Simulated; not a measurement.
# H_i (bond centre, by O) in CaO (Fm-3m), charge +1

Aim: the structure, spin and electronic states of H_i (bond centre, by O) in CaO (Fm-3m) with charge +1. The model is a cell of 54 host atoms with 1 H put in.

Program: an electronic-structure code. Level of theory: plane-wave PAW DFT, r2SCAN and PBEsol; relaxation and single points of a defect supercell at fixed charge in a uniform background. Results are calculated unless marked as measured.

## (1) The structure

The cell holds 55 atoms: 27 Ca, 27 O and 1 H. Cell: a = 10.173 Å, b = 10.173 Å, c = 10.173 Å, α = 60.0°, β = 60.0°, γ = 60.0°. It derives from CaO (space group Fm-3m). Nearest the centre at fractional (0.417, 0.583, 0.583): H55 at 0.00 Å, O28 at 1.20 Å, Ca35 at 1.20 Å, Ca51 at 2.68 Å, Ca47 at 2.68 Å, Ca29 at 2.68 Å, Ca33 at 2.68 Å, O16 at 2.68 Å. The cell carries charge +1.

As a file:

```xyz
55
Lattice="0.0000 7.1931 7.1931 7.1931 0.0000 7.1931 7.1931 7.1931 0.0000" Properties=species:S:1:pos:R:3 pbc="T T T"
Ca    0.0000    0.0000    0.0000
O     2.3977    2.3977    2.3977
Ca    2.3977    2.3977    0.0000
O     4.7954    4.7954    2.3977
Ca    4.7954    4.7954    0.0000
O     7.1931    7.1931    2.3977
Ca    2.3977    0.0000    2.3977
O     4.7954    2.3977    4.7954
Ca    4.7954    2.3977    2.3977
O     7.1931    4.7954    4.7954
Ca    7.1931    4.7954    2.3977
O     9.5908    7.1931    4.7954
Ca    4.7954    0.0000    4.7954
O     7.1931    2.3977    7.1931
Ca    7.1931    2.3977    4.7954
O     9.5908    4.7954    7.1931
Ca    9.5908    4.7954    4.7954
O    11.9885    7.1931    7.1931
Ca    0.0000    2.3977    2.3977
O     2.3977    4.7954    4.7954
Ca    2.3977    4.7954    2.3977
O     4.7954    7.1931    4.7954
Ca    4.7954    7.1931    2.3977
O     7.1931    9.5908    4.7954
Ca    2.3977    2.3977    4.7954
O     4.7954    4.7954    7.1931
Ca    4.7954    4.7954    4.7954
O     7.1931    7.1931    7.1931
Ca    7.1931    7.1931    4.7954
O     9.5908    9.5908    7.1931
Ca    4.7954    2.3977    7.1931
O     7.1931    4.7954    9.5908
Ca    7.1931    4.7954    7.1931
O     9.5908    7.1931    9.5908
Ca    9.5908    7.1931    7.1931
O    11.9885    9.5908    9.5908
Ca    0.0000    4.7954    4.7954
O     2.3977    7.1931    7.1931
Ca    2.3977    7.1931    4.7954
O     4.7954    9.5908    7.1931
Ca    4.7954    9.5908    4.7954
O     7.1931   11.9885    7.1931
Ca    2.3977    4.7954    7.1931
O     4.7954    7.1931    9.5908
Ca    4.7954    7.1931    7.1931
O     7.1931    9.5908    9.5908
Ca    7.1931    9.5908    7.1931
O     9.5908   11.9885    9.5908
Ca    4.7954    4.7954    9.5908
O     7.1931    7.1931   11.9885
Ca    7.1931    7.1931    9.5908
O     9.5908    9.5908   11.9885
Ca    9.5908    9.5908    9.5908
O    11.9885   11.9885   11.9885
H     8.3919    7.1931    7.1931
```

The host's dielectric constants go in as inputs: 3.85 for the electrons alone, 16.67 with the ions, computed on the host (DFPT, PBEsol, on the r2SCAN cell), and a cell off the functional's own equilibrium shifts the ionic part.

The cell's shortest repeat is 10.2 Å.

## (2) Geometry, r2SCAN

Each atom starts 0.05 Å or so off its site in a random direction: a symmetric start keeps its symmetry, and would miss off-centre moves and Jahn–Teller distortions. Forces are taken at one point at (¼, ¼, ¼). The cell holds 1 electron fewer than the neutral one, with a uniform background that keeps it neutral on the whole.

File qp1.relax/input.yaml:

```yaml
crystal:
  lattice:
    - [0.0, 2.39769239, 2.39769239]
    - [2.39769239, 0.0, 2.39769239]
    - [2.39769239, 2.39769239, 0.0]
  atoms:
    - { symbol: Ca, position: [0.0, 0.0, 0.0] }
    - { symbol: O, position: [0.5, 0.5, 0.5] }
  supercell: [3, 3, 3]
  defects:
    - { interstitial: { symbol: H, position: [0.416667, 0.583333, 0.583333] } }
total_charge: 1
basis:
  ecutwfc: 500
  xc_grid: 2
hamiltonian:
  xc: r2scan
  pseudopotentials: { kind: paw, paw: { folder: soft_1 } }
kpoints:
  mp_grid: { grid: [1, 1, 1], shift: [0.25, 0.25, 0.25] }
scf:
  occupations: { method: fixed }
  max_iter: 60
output:
  forces: true
  charged_corrections: { epsilon: 3.85, static_epsilon: 16.67 }
relax:
  f_tol: 0.02
  max_steps: 80
  random_displacement: { amplitude: 0.05, seed: 9171 }
checkpoint:
  write: "../qp1.relax.run"
  compress: false
  write_wavefunctions: true
  write_every: 100000
```

On the command line:

```bash
$ dft run input.yaml --threads 4 --pin off --max-ram 7536MiB --backend cpu --events-out ev --progress --plain --runs-dir out
```

Numbers of over 12 decimals in the logs are rounded to 6 here.

What it wrote:

```text
[... repeated set-up lines and file paths are left out, and long positions are rounded to six places ...]
Engine: dft, aarch64-unknown-linux-gnu
Pseudopotentials: kind: paw
Pseudopotential: Ca, paw, valence charge 10, recommended cutoff 500 eV (meta_gga), soft_1/Ca.paw
Pseudopotential: O, paw, valence charge 6, recommended cutoff 500 eV (meta_gga), soft_1/O.paw
Pseudopotential: H, paw, valence charge 1, recommended cutoff 500 eV (meta_gga), soft_1/H.paw
Functional definition: r2SCAN
  parameter k0 = 0.174
  parameter k1 = 0.065
  parameter a1 = 4.9479
  exchange = r2scan_x(k0 = k0, k1 = k1, a1 = a1)
  correlation = r2scan_c
Crystal: 55 atoms, lattice volume = 744.345 Å³
Basis set: ecut = 500 eV, 18883 PW (Γ), exchange–correlation on 150×150×150 points (8 copies of the dense FFT grid, shifted against one another)
Bands: 271, of which v1, the nominal top of the filled ones, is band 216 counted from 1 (215 counted from 0)
Symmetry: 1 space group operations
k-points: 1
Non-local potential: Ca, projectors of the file, l = 0: 3, l = 1: 2, l = 2: 2
Non-local potential: O, projectors of the file, l = 0: 2, l = 1: 2, l = 2: 1
Non-local potential: H, projectors of the file, l = 0: 2, l = 1: 1
PAW form: soft (Blöchl's): semilocal exchange-correlation on the pseudo side does not see the compensation charge
PAW frozen core: Ca, regenerated for the run's functional (the file was generated under x = pbe(κ = 0.804, μ = 0.219515), c = pbe(β = 0.066725))
PAW frozen core: O, regenerated for the run's functional (the file was generated under x = pbe(κ = 0.804, μ = 0.219515), c = pbe(β = 0.066725))
PAW one-centre angular grid: Ca, 302 points (default); XC on 160 Gauss nodes
PAW one-centre angular grid: O, 302 points (default); XC on 160 Gauss nodes
PAW one-centre angular grid: H, 302 points (default); XC on 160 Gauss nodes
Initial density: superposition of atomic densities (chi_scale 0.1, normalization cell, long waves kept (reshape's long-wave potential 0.05 eV rms))
Initial wavefunctions: pseudopotential atomic-orbital guess
Functional: x = r2scan, c = r2scan; τ floored in thin density (d = 2e-4 eV/Å³)
SCF iter   1: F=—  HF=-64662.760334 eV  |F-HF|=—  |Δ(HF+E_count)|=         —  Δρ=8.68e-2  dr2=4.97e1  dr2_τ=1.30e0  ethr=3.10e-3  ⟨swp⟩=11.0  Hψ=995  notcnv=0  defer=55
preconditioner: auto → Resta (q_TF=auto, 2.492 Å⁻¹)  ε∞=3.1  [insulator: Δε(μ)=3.173 eV  Ē_g=18.471 eV  n_scr=180 (ndim 8)  ℏωp=26.5 eV  f_vac=0.000  ε∞_Penn≈3.1]
SCF iter   2: F=—  HF=-64657.567861 eV  |F-HF|=—  |Δ(HF+E_count)|=    5.19e0  Δρ=3.66e-2  dr2=1.13e1  dr2_τ=1.54e0  ethr=3.10e-3  ⟨swp⟩=4.0  Hψ=597  notcnv=0  defer=52
SCF iter   3: F=—  HF=-64657.202516 eV  |F-HF|=—  |Δ(HF+E_count)|=   3.65e-1  Δρ=1.84e-2  dr2=2.48e0  dr2_τ=1.98e-1  ethr=2.61e-3  ⟨swp⟩=4.0  Hψ=381  notcnv=0  defer=51
SCF iter   4: F=—  HF=-64658.056106 eV  |F-HF|=—  |Δ(HF+E_count)|=   8.54e-1  Δρ=6.05e-3  dr2=3.00e-1  dr2_τ=1.44e-2  ethr=5.75e-4  ⟨swp⟩=5.0  Hψ=416  notcnv=0  defer=53
SCF iter   5: F=—  HF=-64658.111526 eV  |F-HF|=—  |Δ(HF+E_count)|=   5.54e-2  Δρ=2.72e-3  dr2=4.38e-2  dr2_τ=5.18e-3  ethr=6.94e-5  ⟨swp⟩=4.0  Hψ=564  notcnv=0  defer=53
SCF iter   6: F=—  HF=-64658.104875 eV  |F-HF|=—  |Δ(HF+E_count)|=   6.65e-3  Δρ=4.65e-4  dr2=1.05e-3  dr2_τ=1.49e-4  ethr=1.01e-5  ⟨swp⟩=5.0  Hψ=496  notcnv=0  defer=53
SCF iter   7: F=—  HF=-64658.107649 eV  |F-HF|=—  |Δ(HF+E_count)|=   2.77e-3  Δρ=2.97e-4  dr2=5.23e-4  dr2_τ=6.28e-5  ethr=2.43e-7  ⟨swp⟩=2.0  Hψ=505  notcnv=0  defer=53
SCF iter   8: F=—  HF=-64658.107565 eV  |F-HF|=—  |Δ(HF+E_count)|=   8.41e-5  Δρ=4.90e-5  dr2=1.05e-5  dr2_τ=1.76e-6  ethr=1.21e-7  ⟨swp⟩=3.0  Hψ=408  notcnv=0  defer=53
SCF iter   9: F=-64658.107571 eV  HF=-64658.107571 eV  |F-HF|=2.03e-8  |Δ(HF+E_count)|=   5.37e-6  Δρ=1.12e-5  dr2=5.75e-7  dr2_τ=9.26e-8  ethr=2.31e-9  ⟨swp⟩=4.0  Hψ=776  notcnv=0
SCF 1 converged in 9 iterations: F = -64658.107571 eV  dr2 = 5.75e-7
  greatest PAW one-centre occupation: 0.995 electrons in one spin orbital (limit 2), on the Ca atom at site 30 (counted from 0), in its partial waves of l = 0
relax step   1: F+E_penalty+E_count = -64658.10757063 eV  Δ(F+E_penalty+E_count) = +0.000e0 eV  max|allowed force component| = 1.976e1 eV/Å  Δτ_max = 0.0000 Å  (9 SCF iters, dr2 threshold 1.00e-5 eV, accepted)
[... the SCF cycles and remarks between the steps are left out from here to the last step ...]
relax step   2: F+E_penalty+E_count = -64661.81106515 eV  Δ(F+E_penalty+E_count) = -3.703e0 eV  max|allowed force component| = 1.241e1 eV/Å  Δτ_max = 0.1940 Å  (6 SCF iters, dr2 threshold 1.00e-4 eV, accepted)
relax step   3: F+E_penalty+E_count = -64663.32885380 eV  Δ(F+E_penalty+E_count) = -1.518e0 eV  max|allowed force component| = 7.189e0 eV/Å  Δτ_max = 0.2000 Å  (6 SCF iters, dr2 threshold 1.00e-4 eV, accepted)
relax step   4: F+E_penalty+E_count = -64664.50201382 eV  Δ(F+E_penalty+E_count) = -1.173e0 eV  max|allowed force component| = 1.483e0 eV/Å  Δτ_max = 0.2000 Å  (6 SCF iters, dr2 threshold 1.00e-4 eV, accepted)
relax step   5: F+E_penalty+E_count = -64664.66555139 eV  Δ(F+E_penalty+E_count) = -1.635e-1 eV  max|allowed force component| = 5.766e-1 eV/Å  Δτ_max = 0.2000 Å  (5 SCF iters, dr2 threshold 1.00e-4 eV, accepted)
relax step   6: F+E_penalty+E_count = -64664.73808887 eV  Δ(F+E_penalty+E_count) = -7.254e-2 eV  max|allowed force component| = 6.938e-1 eV/Å  Δτ_max = 0.2000 Å  (5 SCF iters, dr2 threshold 2.08e-5 eV, accepted)
relax step   7: F+E_penalty+E_count = -64664.77647593 eV  Δ(F+E_penalty+E_count) = -3.839e-2 eV  max|allowed force component| = 1.586e0 eV/Å  Δτ_max = 0.1952 Å  (5 SCF iters, dr2 threshold 7.27e-5 eV, accepted)
relax step   8: F+E_penalty+E_count = -64664.87116390 eV  Δ(F+E_penalty+E_count) = -9.469e-2 eV  max|allowed force component| = 8.203e-2 eV/Å  Δτ_max = 0.1797 Å  (6 SCF iters, dr2 threshold 1.00e-4 eV, accepted)
relax step   9: F+E_penalty+E_count = -64664.87442993 eV  Δ(F+E_penalty+E_count) = -3.266e-3 eV  max|allowed force component| = 1.319e-2 eV/Å  Δτ_max = 0.0272 Å  (6 SCF iters, dr2 threshold 4.21e-7 eV, accepted)
iter 1 solved again at ethr=3.86e-11 eV; its pass at ethr=3.10e-3 eV (dr2=1.67e-7 eV) is discarded
SCF iter   1: F=—  HF=-64664.874430 eV  |F-HF|=—  |Δ(HF+E_count)|=         —  Δρ=5.88e-6  dr2=1.67e-7  dr2_τ=2.36e-8  ethr=3.86e-11  ⟨swp⟩=1.0  Hψ=654  notcnv=0  defer=49
SCF iter   2: F=-64664.874430 eV  HF=-64664.874430 eV  |F-HF|=1.85e-8  |Δ(HF+E_count)|=   1.20e-8  Δρ=2.54e-6  dr2=2.88e-8  dr2_τ=5.58e-9  ethr=2.31e-11  ⟨swp⟩=3.0  Hψ=903  notcnv=0
SCF 10 converged in 2 iterations: F = -64664.874430 eV  dr2 = 2.88e-8
relax step  10: F+E_penalty+E_count = -64664.87442999 eV  Δ(F+E_penalty+E_count) = -6.176e-8 eV  max|allowed force component| = 1.346e-2 eV/Å  Δτ_max = 0.0000 Å  (2 SCF iters, accepted)
NSCF: frozen V_eff on 1 k-points
the band table was solved once a step of the walk had ended and its energy, with any forces and stress, was formed, with the checks that follow a solve (1242 applications of the Hamiltonian). They found nothing against the state; [...]
iter 1 solved again at ethr=6.66e-12 eV; its pass at ethr=3.10e-3 eV (dr2=2.88e-8 eV) is discarded
SCF iter   1: F=—  HF=-64664.874430 eV  |F-HF|=—  |Δ(HF+E_count)|=         —  Δρ=2.54e-6  dr2=2.88e-8  dr2_τ=5.57e-9  ethr=6.66e-12  ⟨swp⟩=1.0  Hψ=753  notcnv=0
SCF iter   2: F=-64664.874430 eV  HF=-64664.874430 eV  |F-HF|=7.90e-9  |Δ(HF+E_count)|=   1.39e-8  Δρ=1.48e-6  dr2=1.14e-8  dr2_τ=1.06e-9  ethr=6.66e-12  ⟨swp⟩=3.0  Hψ=680  notcnv=0
SCF 11 converged in 2 iterations: F = -64664.874430 eV  dr2 = 1.14e-8
NSCF: frozen V_eff on 1 k-points
the band table was solved once a step of the walk had ended and its energy, with any forces and stress, was formed, with the checks that follow a solve (883 applications of the Hamiltonian). They found nothing against the state; [...]
SCF converged after 2 iterations
Free energy (F): -64664.874430 eV
Harris-Foulkes:  -64664.874430 eV  (|F-HF|=7.90e-9)
Internal energy: -64664.874430 eV  (E = F + TS)
E sigma→0 (E₀):  -64664.874430 eV
Fermi energy:    7.398094 eV
--- Per-component energies (eV) ---
  E_band       = -3047.018130
  E_kinetic    = 11528.800279
  E_local      = -24010.665006  (includes V_loc(G=0)·N_el)
  E_nonlocal   = 3814.661673
  E_hartree    = 7969.537911
  E_xc         = -5406.684231
  E_vxc        = -7698.905367  (∫ρ·V_xc dr)
  E_paw        = -27967.028138  (= ΣΔE_a)
  E_vpaw       = -3093.000833  (= ΣTr[D̂ρ^β])
  E_aug_tail   = 0.007119  (compensation charges beyond the density's cutoff)
  E_vtau       = 473.008231  (kinetic-family band-sum trace: ∫τ·v_τ [+ j·A + Jᵃ·Aᵃ] dr)
  E_ewald      = -30586.683658
  E_core_change = -6.820380  (= ΣΔE_core)
  E_smearing   = -0.000000  (= −TS)
  E_closure    = -0.000000  (closes the sum)
  E_deformation_potential = 19.360859  (in the stress; not in F)
  Σ components = -64664.874430   (vs F -64664.874430, Δ=0.00e0)
--- Forces (eV/Å), atoms counted from 1 ---
  atom   1  Ca     0.00400318    -0.00053667    -0.00037194
  atom   2  O      0.00068899    -0.00003281     0.00051838
  [... 9 atoms left out ...]
  atom  12  O      0.00285647    -0.00039240     0.00021372
  [... 3 atoms left out ...]
  atom  16  O      0.00267561     0.00056469    -0.00055983
  [... 11 atoms left out ...]
  atom  28  O     -0.00946419    -0.01362937    -0.01448778
  atom  29  Ca     0.00174217    -0.00055204     0.00465318
  [... 3 atoms left out ...]
  atom  33  Ca     0.00318315     0.00363732    -0.00128375
  atom  34  O      0.00433651    -0.00166865     0.00297850
  atom  35  Ca    -0.00251207    -0.00570548    -0.00571541
  [... 11 atoms left out ...]
  atom  47  Ca    -0.00589695    -0.00270289    -0.00666828
  [... 3 atoms left out ...]
  atom  51  Ca    -0.00561502    -0.00694781    -0.00201867
  [... 3 atoms left out ...]
  atom  55  H      0.00998008     0.00881410     0.01116194
  max |Σ_I F_I| component: 6.05e-2 eV/Å
--- Charged-cell corrections in eV (Makov–Payne, q = +1.000 e, ε = 16.670) ---
  F (periodic)     = -64664.874430  (uncorrected; the corrections below are reported, never added to it)
  E_corr1          = +0.137647  (monopole, q²α_M/2εL)
  F Makov-Payne    = -64664.736783  (F + E_corr1; no measured alignment; for a localised charge, not one spread in a band: unchecked)
  no potential alignment in this run, which stands beside a crystal: run the host's input off dft write-host-input, and read the two finished runs by dft place-levels (neither reads a slab, a wire or a sheet, whose cell leaves a vacuum)
--- Band table (eV) ---
  k-point 0: bands = ["-31.6308", "-31.6043", "-31.6039", "-31.6034", [... 263 left out ...] "15.8811", "15.9240", "15.9247", "15.9372"]
--- Relaxed structure (10 steps of the walk, 10 accepted, 0 SCFs on fresh bases) ---
  F+E_penalty+E_count = -64664.87442999 eV   max|allowed force component| = 1.346e-2 eV/Å
  atoms:
    - { symbol: Ca, position: [-0.001914, 0.001653, 0.001170] }
    - { symbol: O, position: [0.163800, 0.167462, 0.167011] }
    [... 9 atoms left out ...]
    - { symbol: O, position: [0.164058, 0.502068, 0.833117] }
    [... 3 atoms left out ...]
    - { symbol: O, position: [0.164061, 0.833571, 0.501598] }
    [... 11 atoms left out ...]
    - { symbol: O, position: [0.498530, 0.501980, 0.501478] }
    - { symbol: Ca, position: [0.326374, 0.329923, 0.673237] }
    [... 3 atoms left out ...]
    - { symbol: Ca, position: [0.326380, 0.673712, 0.329438] }
    - { symbol: O, position: [0.496991, 0.828564, 0.500110] }
    - { symbol: Ca, position: [0.312990, 0.679628, 0.679144] }
    [... 11 atoms left out ...]
    - { symbol: Ca, position: [0.676080, 0.316538, 0.679137] }
    [... 3 atoms left out ...]
    - { symbol: Ca, position: [0.676008, 0.679549, 0.316202] }
    [... 3 atoms left out ...]
    - { symbol: H, position: [0.536991, 0.540499, 0.540358] }
```

Wall time 2.9 min (4 threads of Arm Neoverse V1, shared host); peak memory 1.9 GiB.

The steps of the relaxation:

| step | energy less that of the first step (eV) | largest force component (eV/Å) |
| --- | --- | --- |
| 1 | 0.0000 | 19.7572 |
| 2 | -3.7035 | 12.4087 |
| 3 | -5.2213 | 7.1891 |
| 4 | -6.3944 | 1.4832 |
| 5 | -6.5580 | 0.5766 |
| 6 | -6.6305 | 0.6938 |
| 7 | -6.6689 | 1.5857 |
| 8 | -6.7636 | 0.0820 |
| 9 | -6.7669 | 0.0132 |
| 10 | -6.7669 | 0.0135 |

The atoms that moved most (Å, from the sites as typed, ahead of the random displacement, the mean shift of all atoms taken out):

| atom | dx | dy | dz | length |
| --- | --- | --- | --- | --- |
| H55 | -0.618 | 0.560 | 0.558 | 1.003 |
| Ca35 | 0.182 | -0.053 | -0.053 | 0.197 |
| Ca47 | -0.032 | 0.161 | -0.053 | 0.172 |
| Ca51 | -0.031 | -0.053 | 0.160 | 0.171 |
| O46 | 0.004 | -0.055 | -0.055 | 0.078 |
| Ca33 | 0.022 | -0.075 | 0.001 | 0.078 |
| Ca29 | 0.022 | 0.001 | -0.074 | 0.078 |
| O30 | -0.035 | -0.056 | -0.017 | 0.068 |

The largest force component ends at 0.0135 eV/Å, within the tolerance of 0.02 eV/Å. The energy fell by 6.77 eV, counted from the randomly displaced start.

Neighbours of H55 at the end:

| atom | distance (Å) |
| --- | --- |
| O28 | 0.962 |
| Ca47 | 2.178 |
| Ca35 | 2.178 |
| Ca51 | 2.180 |
| O30 | 2.585 |
| O34 | 2.587 |
| O46 | 2.588 |
| Ca29 | 3.131 |
| Ca45 | 3.133 |
| Ca33 | 3.133 |
| Ca53 | 3.135 |

(Part 1 of 2 ends here.)

[Logs are printed without paths, hosts, clocks, repeated set-up lines and the standing remarks that a program may print on its own settings, such as how far it seeks lower states.]

[Hosts, paths, dates, database ids (printed as entryN), source tags and the programs' standing remarks are cut or masked in the printed files.]

[A defect's name tells the site on which it was built; relaxed atoms can leave that site.]

[For some hosts the program warned that the k-mesh of the response run may be too coarse for force constants and the static dielectric constant; such warnings are not shown here.]
